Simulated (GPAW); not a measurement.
The K K edge of atom 1 in K2S (Fm-3m), with 4 S at 3.20 Å (tetrahedral, site symmetry -43m), was computed in 2 ways: full core hole (charged cell) and no core hole. Program and functional: GPAW, LDA, Gaussian full width 0.9 eV up to 4 eV, rising linearly to 3.5 eV at 25 eV; cells of 3 and 12 atoms (the run without a hole in the smaller).

Each run is counted from its own lowest empty level or Fermi level and scaled to a mean of 1 over its first 20 eV.

```
E (eV)  run 1  run 2
  -2.0   0.00   0.00
  -1.0   0.00   0.00
   0.0   0.01   0.00
   1.0   0.61   0.27
   2.0   0.48   0.38
   3.0   0.53   0.56
   4.0   2.24   0.87
   5.0   1.74   1.76
   6.0   0.74   1.56
   7.0   0.29   0.46
   8.0   0.55   0.43
   9.0   1.05   0.61
  10.0   1.62   1.19
  11.0   1.66   1.60
  12.0   1.31   1.80
  13.0   0.87   1.28
  14.0   0.85   0.97
  15.0   1.01   1.08
  16.0   1.09   1.27
  17.0   1.01   1.23
  18.0   0.93   1.10
  19.0   0.90   1.04
  20.0   0.91   1.01
  21.0   0.96   1.03
  22.0   1.02   1.13
  23.0   1.06   1.20
  24.0   1.06   1.21
  25.0   1.01   1.16
  26.0   0.95   1.12
  27.0   0.93   1.12
  28.0   0.96   1.14
  29.0   0.95   1.12
  30.0   0.88   1.06
  31.0   0.83   1.00
```

Which run is which?

Run 1: full core hole (charged cell) (area from −2 to 6 eV 6.0, main maxima 1.4 eV (0.99), 4.3 eV (2.40), 10.6 eV (1.69), 15.9 eV (1.09) and 23.5 eV (1.06)). Run 2: no core hole (area from −2 to 6 eV 4.7, main maxima 1.6 eV (0.59), 5.3 eV (1.86), 11.8 eV (1.83), 16.3 eV (1.28) and 23.6 eV (1.21)). With each curve scaled to its own mean, the area from −2 to 6 eV with the hole is 6.0 against 4.7, and the centre of weight from −1 to 20 eV moves by -0.9 eV: the hole pulls the absorber's empty states down.

Wall times of the underlying runs (GPAW, LDA, K2S, cutoff 430 eV), all on 4 MPI ranks of Arm Neoverse V2, shared host:

| run | atoms | k-mesh | spectrum's k-mesh | empty bands | core hole | wall time |
| --- | --- | --- | --- | --- | --- | --- |
| SCF | 3 | 6×6×6 | – | – | – | 3.9 s |
| core-level spectrum | 3 | 6×6×6 | 5×5×5 | 63 | – | 10 s |
| core-level spectrum | 12 | 3×3×3 | 3×3×3 | 242 | FCH | 2.5 min |

[Banner, clock and machine lines of the logs are left out without a mark of their own.]

[Logs are printed without paths, hosts, clocks, repeated set-up lines and the standing remarks that a program may print on its own settings, such as how far it seeks lower states.]

[Hosts, paths, dates, database ids (printed as entryN), source tags and the programs' standing remarks are cut or masked in the printed files.]

[Lists of maxima count a maximum above −3 eV only where it reaches 4 % of the highest in the window and stands out from its surroundings by 2 % of it (1.5 % where it reaches 55 %); shoulders and weaker maxima are passed over, and of the rest the first, up to two pre-edge ones and the few strongest are named.]
